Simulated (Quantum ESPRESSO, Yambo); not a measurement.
## CaF2 (Fluorite): G0W0 in Yambo against the screening cutoff

Wanted: the cheapest screening cutoff that holds the gap of CaF2 (Fluorite).

Program: Yambo 5.3.0. Level of theory: PBE and many-body steps on it, plane waves. Results are calculated unless marked as measured.

**1. The starting structure**

It takes space group Fm-3m (No. 225, cubic). Conventional cell: a = 5.462 Å, b = 5.462 Å, c = 5.462 Å, α = 90.00°, β = 90.00°, γ = 90.00°. Nearest to Ca lie 8 F at 2.37 Å. Nearest to F lie 4 Ca at 2.37 Å. Farther neighbours and most contacts between anions are not listed.

Coordinates:

```
Ca F
1.0
     0.00000    2.73100    2.73100
     2.73100    0.00000    2.73100
     2.73100    2.73100    0.00000
Ca F
1 2
Direct
  0.00000 0.00000 0.00000
  0.25000 0.25000 0.25000
  0.75000 0.75000 0.75000
```

The cell and positions come from the Crystallography Open Database and are kept as given unless a step says otherwise.

**2. 3.25 Ha**

This step: Yambo 5.3.0; G0W0 on PBE, plane waves, norm-conserving pseudopotentials.

Now the one-shot GW correction: screening in the RPA, then the self-energy of the levels asked for.

The input, gw7.in:

```
HF_and_locXC
gw0
dyson
ppa
em1d
rim_cut
RandQpts= 1000000
RandGvec= 1 RL
EXXRLvcs= 72 Ry
VXCRLvcs= 288 Ry
Chimod= "HARTREE"
% BndsRnXp
 1 | 133 |
%
NGsBlkXp= 6.5 Ry
% LongDrXp
 1 | 1 | 1 |
%
% GbndRnge
 1 | 133 |
%
DysSolver= "n"
ExtendOut
PPAPntXp= 27.21138 eV
% QPkrange
 7 | 7 | 11 | 14 |
 1 | 1 | 11 | 14 |
%
```

The run is started by

```sh
> OMP_NUM_THREADS=1 mpirun -n 4 yambo -F gw7.in -J gw7 -C gw7 > gw7.log
```

The program printed:

```text
 Yambo, version 5.3.0

 [02] CORE Variables Setup
 =========================

  [... cell, symmetries and grids as in the set-up ...]

  [02.05] Energies & Occupations
  ==============================

  [X] === General ===
  [X] Electronic Temperature                        :  0.000000  0.000000 [eV K]
  [X] Bosonic    Temperature                        :  0.000000  0.000000 [eV K]
  [X] Finite Temperature mode                       : no
  [X] El. density                                   :  0.58914E+24 [cm-3]
  [X] Fermi Level                                   :  3.395697 [eV]

  [X] === Gaps and Widths ===
  [X] Conduction Band Min                           :  7.332238 [eV]
  [X] Valence Band Max                              :  0.000000 [eV]
  [X] Filled Bands                                  :  12
  [X] Empty Bands                                   :    13   492
  [X] Direct Gap                                    :  7.584991 [eV]
  [X] Direct Gap localized at k                     :  1
  [X] Indirect Gap                                  :  7.332238 [eV]
  [X] Indirect Gap between kpts                     :   7   1
  [X] Last valence band width                       :  0.829785 [eV]
  [X] 1st conduction band width                     :  2.070350 [eV]

 [03] Transferred momenta grid and indexing
 ==========================================

 IBZ Q-points                                      :   8
 BZ  Q-points                                      :   64

 K/Q-points units:
 rlu = crystal or reduced units; cc = cartesian coordinates; iku = interal k-units

 Q [1]          [rlu]:  0.000000  0.000000  0.000000
 Q [2]          [rlu]:  0.45732E-17  0.45732E-17  0.25000
 Q [3]          [rlu]: -0.91463E-17 -0.91463E-17 -0.50000
 Q [4]          [rlu]:  0.17148E-17  0.25000      0.25000
 Q [5]          [rlu]:  0.35773E-17  0.25000      0.50000
 Q [6]          [rlu]: -0.91463E-17  0.25000     -0.25000
 Q [7]          [rlu]: -0.34296E-17 -0.50000     -0.50000
 Q [8]          [rlu]:  0.250000 -0.500000 -0.250000

 [04] Coloumb potential Random Integration (RIM)
 ===============================================

  [04.01] RIM initialization
  ==========================

  * Diagonal components only detected *

  8 x (sBL volume)        :  0.112787 [a.u.]
  sBZ random points       :  1000000
  Points outside the sBZ  :   7968281
  RL volume               :  0.902294 [a.u.]
  Integrated volume       :  0.905885 [a.u.]

  [04.02] RIM integrals
  =====================

  Gamma point sphere radius             :  0.087640 [a.u.]
  Points outside the sphere             :   800476
  [Int_sBZ(q=0) 1/q^2]*(Vol_sBZ)^(-1/3) =:  7.776341
                                 should be <:  7.795600

  Summary of Coulomb integrals for non-metallic bands |Q|[au] RIM/Bare

  Q [1] 0.100000E-4 0.997530 * Q [2] 0.263591 1.070250
  Q [4] 0.304368 1.068537 * Q [6] 0.430442 1.029264
  Q [5] 0.504738 1.023645 * Q [3] 0.527181 1.020007
  Q [7] 0.608736 1.016961 * Q [8] 0.680588 1.014075

 [WARNING] [Xp] User bands 1-133 break level degeneracy

 [05] Dipoles
 ============

  [05.01] Setup: observables and procedures
  =========================================

 [06] Dynamic Dielectric Matrix (PPA)
 ====================================

 [WR./gw7//ndb.pp]---------------------------------------------------------------
  Brillouin Zone Q/K grids (IBZ/BZ)                :    8   64    8   64
  RL vectors                                       :   3527 [WF]
  Coulomb cutoff potential                         : none
  Electronic Temperature                           :  0.000000 [K]
  Bosonic    Temperature                           :  0.000000 [K]
  PPA    diel. fun.  energies                      : Perdew, Burke & Ernzerhof(X)+Perdew, Burke & Ernzerhof(C)
  wavefunctions                                    : Perdew, Burke & Ernzerhof(X)+Perdew, Burke & Ernzerhof(C)
  Global Gauge                                     : length
  X matrix size                                    :   89
  X band range                                     :    1  133
  X e/h energy range                               : -1.000000 -1.000000 [eV]
  X Time ordering                                  : R
  X Hxc Kernel                                     : HARTREE
  X Drude frequency                                :  0.000000  0.000000
  X poles                                          :  100.0000 [o/o]
  RL vectors in the sum                            :   3527
  [r,Vnl] included                                 : yes
  Field direction                                  :  0.577350E-5  0.577350E-5  0.577350E-5
  BZ energy Double Grid                            : no
  BZ energy DbGd points                            : 0
  BZ Q point size factor                           : -1.000000
  X Optical Averaged directions                    : none

 [07] Local Exchange-Correlation + Non-Local Fock
 ================================================

 [VXC] Plane waves :  22659
 [EXS] Plane waves :  2837

 QP @ state[ 1 ] K range:  1  1
 QP @ state[ 1 ] b range:  11  14
 QP @ state[ 2 ] K range:   7   7
 QP @ state[ 2 ] b range:  11  14

 [xc] Functional : Perdew, Burke & Ernzerhof(X)+Perdew, Burke & Ernzerhof(C)
 [xc] LIBXC used to calculate xc functional
  PP Number of Atomic Species                      :  2
  NLCC RL compoments                               :  22659
  PP Number of Atomic Species                      :  2
  NLCC RL compoments                               :  22659

 [xc] E_xc :  -14.53482 [Ha]
      E_xc :  -29.06964 [Ry]

  Local XC kind (lXC) : Perdew, Burke & Ernzerhof(X)+Perdew, Burke & Ernzerhof(C)
  Non-Local XC kind (nlXC) : Hartree-Fock

  Corrections @ K [1] :  [eV]
 <11|nlXC|11> = -30.27454 -0.52298E-17 <11|lXC|11> = -22.74376  0.18882E-15
 <12|nlXC|12> = -30.27452  0.44836E-17 <12|lXC|12> = -22.74376  0.37763E-15
 <13|nlXC|13> = -5.124454 -0.13344E-17 <13|lXC|13> = -9.285602 -0.18882E-15
 <14|nlXC|14> = -7.273026  0.10362E-17 <14|lXC|14> = -14.76295 -0.18882E-15

  Corrections @ K [7] :  [eV]
 <11|nlXC|11> = -30.05484  0.84532E-17 <11|lXC|11> = -22.57272  0.47204E-16
 <12|nlXC|12> = -30.68654 -0.10487E-16 <12|lXC|12> = -23.18222  0.18882E-15
 <13|nlXC|13> = -7.394849 -0.82610E-18 <13|lXC|13> = -13.31172 -0.11801E-16
 <14|nlXC|14> = -8.417166  0.10435E-17 <14|lXC|14> = -15.90136 -0.94408E-16

 [08] Dyson equation: Newton solver
 ==================================

  [08.01] G0W0 (W PPA)
  ====================

  [  GW  ] Bands range     :    1  133
  [GW/PPA] G damping       :  0.100000 [eV]

  QP @ state[ 1 ] K range:  1  1
  QP @ state[ 1 ] b range:  11  14
  QP @ state[ 2 ] K range:   7   7
  QP @ state[ 2 ] b range:  11  14

   Sc/G bands                                       :    1  133
   Sc/G damping                                     :  0.100000 ev
   Sc bands terminator                              : no
   Sx RL components                                 :  2837

   QP @ state[ 1 ] K range                          :  1  1
   QP @ state[ 1 ] b range                          :  11  14
   QP @ state[ 2 ] K range                          :   7   7
   QP @ state[ 2 ] b range                          :  11  14
   GF energies kind                                 : Perdew, Burke & Ernzerhof(X)+Perdew, Burke & Ernzerhof(C)
   GF WF`s kind                                     : Perdew, Burke & Ernzerhof(X)+Perdew, Burke & Ernzerhof(C)
   Xs energies kind                                 : Perdew, Burke & Ernzerhof(X)+Perdew, Burke & Ernzerhof(C)
   Xs WF`s kind                                     : Perdew, Burke & Ernzerhof(X)+Perdew, Burke & Ernzerhof(C)

 [11] Game Over & Game summary
```

It took 44 s on 4 MPI ranks of Arm Neoverse V1, shared host; peak memory 1.4 GiB.

This step gave:

```
G0W0 gap on the points computed              : 10.24 eV
starting gap on the mesh                     : 7.332 eV
k of the valence top                         : 0, -0.5, -0.5
k of the conduction bottom                   : 0, 0, 0
least direct G0W0 gap on the computed points : 10.56 eV
Z at the valence top                         : 0.8215
Z at the conduction bottom                   : 0.8917
```

The gap on the mesh goes from 7.33 eV to 10.24 eV, a correction of +2.91 eV.

**3. 5.25 Ha**

gw8.in, as its differences from gw7.in of step 2:

```diff
@@ -14,3 +14,3 @@
 %
-NGsBlkXp= 6.5 Ry
+NGsBlkXp= 10.5 Ry
 % LongDrXp
```

The run is started by

```sh
> OMP_NUM_THREADS=1 mpirun -n 4 yambo -F gw8.in -J gw8 -C gw8 > gw8.log
```

The program printed:

```text
 Yambo, version 5.3.0

 [02] CORE Variables Setup
 =========================

  [... cell, symmetries and grids as in the set-up ...]

  [02.05] Energies & Occupations
  ==============================

  [X] === General ===
  [X] Electronic Temperature                        :  0.000000  0.000000 [eV K]
  [X] Bosonic    Temperature                        :  0.000000  0.000000 [eV K]
  [X] Finite Temperature mode                       : no
  [X] El. density                                   :  0.58914E+24 [cm-3]
  [X] Fermi Level                                   :  3.395697 [eV]

  [X] === Gaps and Widths ===
  [X] Conduction Band Min                           :  7.332238 [eV]
  [X] Valence Band Max                              :  0.000000 [eV]
  [X] Filled Bands                                  :  12
  [X] Empty Bands                                   :    13   492
  [X] Direct Gap                                    :  7.584991 [eV]
  [X] Direct Gap localized at k                     :  1
  [X] Indirect Gap                                  :  7.332238 [eV]
  [X] Indirect Gap between kpts                     :   7   1
  [X] Last valence band width                       :  0.829785 [eV]
  [X] 1st conduction band width                     :  2.070350 [eV]

 [03] Transferred momenta grid and indexing
 ==========================================

 IBZ Q-points                                      :   8
 BZ  Q-points                                      :   64

 K/Q-points units:
 rlu = crystal or reduced units; cc = cartesian coordinates; iku = interal k-units

 Q [1]          [rlu]:  0.000000  0.000000  0.000000
 Q [2]          [rlu]:  0.45732E-17  0.45732E-17  0.25000
 Q [3]          [rlu]: -0.91463E-17 -0.91463E-17 -0.50000
[...]
NLCC RL compoments                               :  22659
  PP Number of Atomic Species                      :  2
  NLCC RL compoments                               :  22659

 [xc] E_xc :  -14.53482 [Ha]
      E_xc :  -29.06964 [Ry]

  Local XC kind (lXC) : Perdew, Burke & Ernzerhof(X)+Perdew, Burke & Ernzerhof(C)
  Non-Local XC kind (nlXC) : Hartree-Fock

  Corrections @ K [1] :  [eV]
 <11|nlXC|11> = -30.27454 -0.52298E-17 <11|lXC|11> = -22.74376  0.18882E-15
 <12|nlXC|12> = -30.27452  0.44836E-17 <12|lXC|12> = -22.74376  0.37763E-15
 <13|nlXC|13> = -5.124454 -0.13344E-17 <13|lXC|13> = -9.285602 -0.18882E-15
[...]
Corrections @ K [7] :  [eV]
[...]
<13|nlXC|13> = -7.394849 -0.82610E-18 <13|lXC|13> = -13.31172 -0.11801E-16
 <14|nlXC|14> = -8.417166  0.10435E-17 <14|lXC|14> = -15.90136 -0.94408E-16

 [08] Dyson equation: Newton solver
 ==================================

  [08.01] G0W0 (W PPA)
  ====================

  [  GW  ] Bands range     :    1  133
  [GW/PPA] G damping       :  0.100000 [eV]

  QP @ state[ 1 ] K range:  1  1
  QP @ state[ 1 ] b range:  11  14
  QP @ state[ 2 ] K range:   7   7
  QP @ state[ 2 ] b range:  11  14

   Sc/G bands                                       :    1  133
   Sc/G damping                                     :  0.100000 ev
   Sc bands terminator                              : no
   Sx RL components                                 :  2837

   QP @ state[ 1 ] K range                          :  1  1
   QP @ state[ 1 ] b range                          :  11  14
   QP @ state[ 2 ] K range                          :   7   7
   QP @ state[ 2 ] b range                          :  11  14
   GF energies kind                                 : Perdew, Burke & Ernzerhof(X)+Perdew, Burke & Ernzerhof(C)
   GF WF`s kind                                     : Perdew, Burke & Ernzerhof(X)+Perdew, Burke & Ernzerhof(C)
   Xs energies kind                                 : Perdew, Burke & Ernzerhof(X)+Perdew, Burke & Ernzerhof(C)
   Xs WF`s kind                                     : Perdew, Burke & Ernzerhof(X)+Perdew, Burke & Ernzerhof(C)

 [11] Game Over & Game summary
```

Run time: 63 s. Hardware: 4 MPI ranks; peak memory 1.4 GiB.

Numbers from this step:

| Item | Value |
| --- | --- |
| G0W0 gap on the points computed | 10.27 eV |
| starting gap on the mesh | 7.332 eV |
| k of the valence top | 0, -0.5, -0.5 |
| k of the conduction bottom | 0, 0, 0 |
| least direct G0W0 gap on the computed points | 10.60 eV |
| Z at the valence top | 0.8161 |
| Z at the conduction bottom | 0.8908 |

Against the run before, the gap moves by +0.031 eV.

**4. 10.5 Ha**

gw9.in, as its differences from gw8.in of step 3:

```diff
@@ -14,3 +14,3 @@
 %
-NGsBlkXp= 10.5 Ry
+NGsBlkXp= 21 Ry
 % LongDrXp
```

The run is started by

```sh
> OMP_NUM_THREADS=1 mpirun -n 4 yambo -F gw9.in -J gw9 -C gw9 > gw9.log
```

The program printed:

```text
 Yambo, version 5.3.0

 [02] CORE Variables Setup
 =========================

  [... cell, symmetries and grids as in the set-up ...]

  [02.05] Energies & Occupations
  ==============================

  [X] === General ===
  [X] Electronic Temperature                        :  0.000000  0.000000 [eV K]
  [X] Bosonic    Temperature                        :  0.000000  0.000000 [eV K]
  [X] Finite Temperature mode                       : no
  [X] El. density                                   :  0.58914E+24 [cm-3]
[...]
QP @ state[ 1 ] b range                          :  11  14
   QP @ state[ 2 ] K range                          :   7   7
   QP @ state[ 2 ] b range                          :  11  14
   GF energies kind                                 : Perdew, Burke & Ernzerhof(X)+Perdew, Burke & Ernzerhof(C)
   GF WF`s kind                                     : Perdew, Burke & Ernzerhof(X)+Perdew, Burke & Ernzerhof(C)
   Xs energies kind                                 : Perdew, Burke & Ernzerhof(X)+Perdew, Burke & Ernzerhof(C)
   Xs WF`s kind                                     : Perdew, Burke & Ernzerhof(X)+Perdew, Burke & Ernzerhof(C)

 [11] Game Over & Game summary
```

Wall time 4.9 min (4 MPI ranks); peak memory 1.4 GiB; 20 min of CPU time.

This step gave:

```yaml
g0w0_gap_on_the_points_computed: 10.27 eV
starting_gap_on_the_mesh: 7.332 eV
k_of_the_valence_top: 0, -0.5, -0.5
k_of_the_conduction_bottom: 0, 0, 0
least_direct_g0w0_gap_on_the_computed_points: 10.59 eV
```

Against the run before, the gap moves by −0.007 eV.

**5. 13 Ha**

gw10.in, as its differences from gw9.in of step 4:

```diff
@@ -14,3 +14,3 @@
 %
-NGsBlkXp= 21 Ry
+NGsBlkXp= 26 Ry
 % LongDrXp
```

The run is started by

```sh
> OMP_NUM_THREADS=1 mpirun -n 4 yambo -F gw10.in -J gw10 -C gw10 > gw10.log
```

The program printed:

```text
 Yambo, version 5.3.0

 [02] CORE Variables Setup
 =========================

  [... cell, symmetries and grids as in the set-up ...]

  [02.05] Energies & Occupations
  ==============================

  [X] === General ===
  [X] Electronic Temperature                        :  0.000000  0.000000 [eV K]
  [X] Bosonic    Temperature                        :  0.000000  0.000000 [eV K]
  [X] Finite Temperature mode                       : no
  [X] El. density                                   :  0.58914E+24 [cm-3]
[...]
QP @ state[ 1 ] b range                          :  11  14
   QP @ state[ 2 ] K range                          :   7   7
   QP @ state[ 2 ] b range                          :  11  14
   GF energies kind                                 : Perdew, Burke & Ernzerhof(X)+Perdew, Burke & Ernzerhof(C)
   GF WF`s kind                                     : Perdew, Burke & Ernzerhof(X)+Perdew, Burke & Ernzerhof(C)
   Xs energies kind                                 : Perdew, Burke & Ernzerhof(X)+Perdew, Burke & Ernzerhof(C)
   Xs WF`s kind                                     : Perdew, Burke & Ernzerhof(X)+Perdew, Burke & Ernzerhof(C)

 [11] Game Over & Game summary
```

Wall time 7.2 min (4 MPI ranks); peak memory 1.4 GiB.

Numbers from this step:

* G0W0 gap on the points computed: 10.26 eV
* starting gap on the mesh: 7.332 eV
* k of the valence top: 0, -0.5, -0.5
* k of the conduction bottom: 0, 0, 0
* least direct G0W0 gap on the computed points: 10.59 eV

Against the run before, the gap moves by −0.005 eV.

**6. 16.25 Ha**

gw11.in, as its differences from gw10.in of step 5:

```diff
@@ -14,3 +14,3 @@
 %
-NGsBlkXp= 26 Ry
+NGsBlkXp= 32.5 Ry
 % LongDrXp
```

The run is started by

```sh
> OMP_NUM_THREADS=1 mpirun -n 4 yambo -F gw11.in -J gw11 -C gw11 > gw11.log
```

The program printed:

```text
 Yambo, version 5.3.0

 [02] CORE Variables Setup
 =========================

  [... cell, symmetries and grids as in the set-up ...]

  [02.05] Energies & Occupations
  ==============================

  [X] === General ===
  [X] Electronic Temperature                        :  0.000000  0.000000 [eV K]
  [X] Bosonic    Temperature                        :  0.000000  0.000000 [eV K]
  [X] Finite Temperature mode                       : no
  [X] El. density                                   :  0.58914E+24 [cm-3]
[...]
QP @ state[ 1 ] b range                          :  11  14
   QP @ state[ 2 ] K range                          :   7   7
   QP @ state[ 2 ] b range                          :  11  14
   GF energies kind                                 : Perdew, Burke & Ernzerhof(X)+Perdew, Burke & Ernzerhof(C)
   GF WF`s kind                                     : Perdew, Burke & Ernzerhof(X)+Perdew, Burke & Ernzerhof(C)
   Xs energies kind                                 : Perdew, Burke & Ernzerhof(X)+Perdew, Burke & Ernzerhof(C)
   Xs WF`s kind                                     : Perdew, Burke & Ernzerhof(X)+Perdew, Burke & Ernzerhof(C)

 [11] Game Over & Game summary
```

Wall time 14 min (4 MPI ranks); peak memory 1.6 GiB; 54 min of CPU time.

This step gave:

| Quantity | Value |
| --- | --- |
| G0W0 gap on the points computed | 10.26 eV |
| starting gap on the mesh | 7.332 eV |
| k of the valence top | 0, -0.5, -0.5 |
| k of the conduction bottom | 0, 0, 0 |
| least direct G0W0 gap on the computed points | 10.58 eV |

Against the run before, the gap moves by −0.007 eV.

**7. Side by side**

Times are wall times on 4 MPI ranks of Arm Neoverse V1, shared host, good to a factor of about two.

```tsv
run	mesh	bands	screening cutoff (eV)	DFT gap (eV)	gap on the mesh (eV)	direct (eV)	time
3.25 Ha	4×4×4	133	88.4	7.332	10.244	10.557	44 s
5.25 Ha	4×4×4	133	142.9	7.332	10.275	10.596	63 s
10.5 Ha	4×4×4	133	285.7	7.332	10.268	10.593	4.9 min
13 Ha	4×4×4	133	353.7	7.332	10.263	10.589	7.2 min
16.25 Ha	4×4×4	133	442.2	7.332	10.256	10.582	14 min
```

**8. Results**

| Quantity | Value |
| --- | --- |
| 3.25 Ha | 10.244 eV |
| 5.25 Ha | 10.275 eV |
| 10.5 Ha | 10.268 eV |
| 13 Ha | 10.263 eV |
| 16.25 Ha | 10.256 eV |
| known limits | not at the basis limit; coarse k mesh |

The setting moved: screening cutoff. From 3.25 Ha to 16.25 Ha the gap moves by +0.01 eV, for 18 times the time. It holds to 0.03 eV from 3.25 Ha on. Bands and screening cutoff are coupled, so a series along one setting does not show full convergence. Bands and cutoff are finite, so the gap is not at the basis limit. The miss can reach some tenths of an eV and take either sign; the mesh is an error of its own. In the G0W0 runs levels were corrected at 2 k points alone, so a gap called «on the mesh» is the least over those, and an edge elsewhere would be missed. The 4×4×4 mesh is coarse for this cell, which bears on the long-range parts of exchange and screening.

[Paths, hosts, dates, memory and timing lines, banners, echoed tables and standing remarks are left out of the program output.]

[Logs are printed without paths, hosts, clocks, repeated set-up lines and the standing remarks that a program may print on its own settings, such as how far it seeks lower states.]

[Runs of the session that timed out or met a known fault of the program may be left out.]

[Hosts, paths, dates, database ids (printed as entryN), source tags and the programs' standing remarks are cut or masked in the printed files.]

[This study's Quantum ESPRESSO runs used version 7.5.]
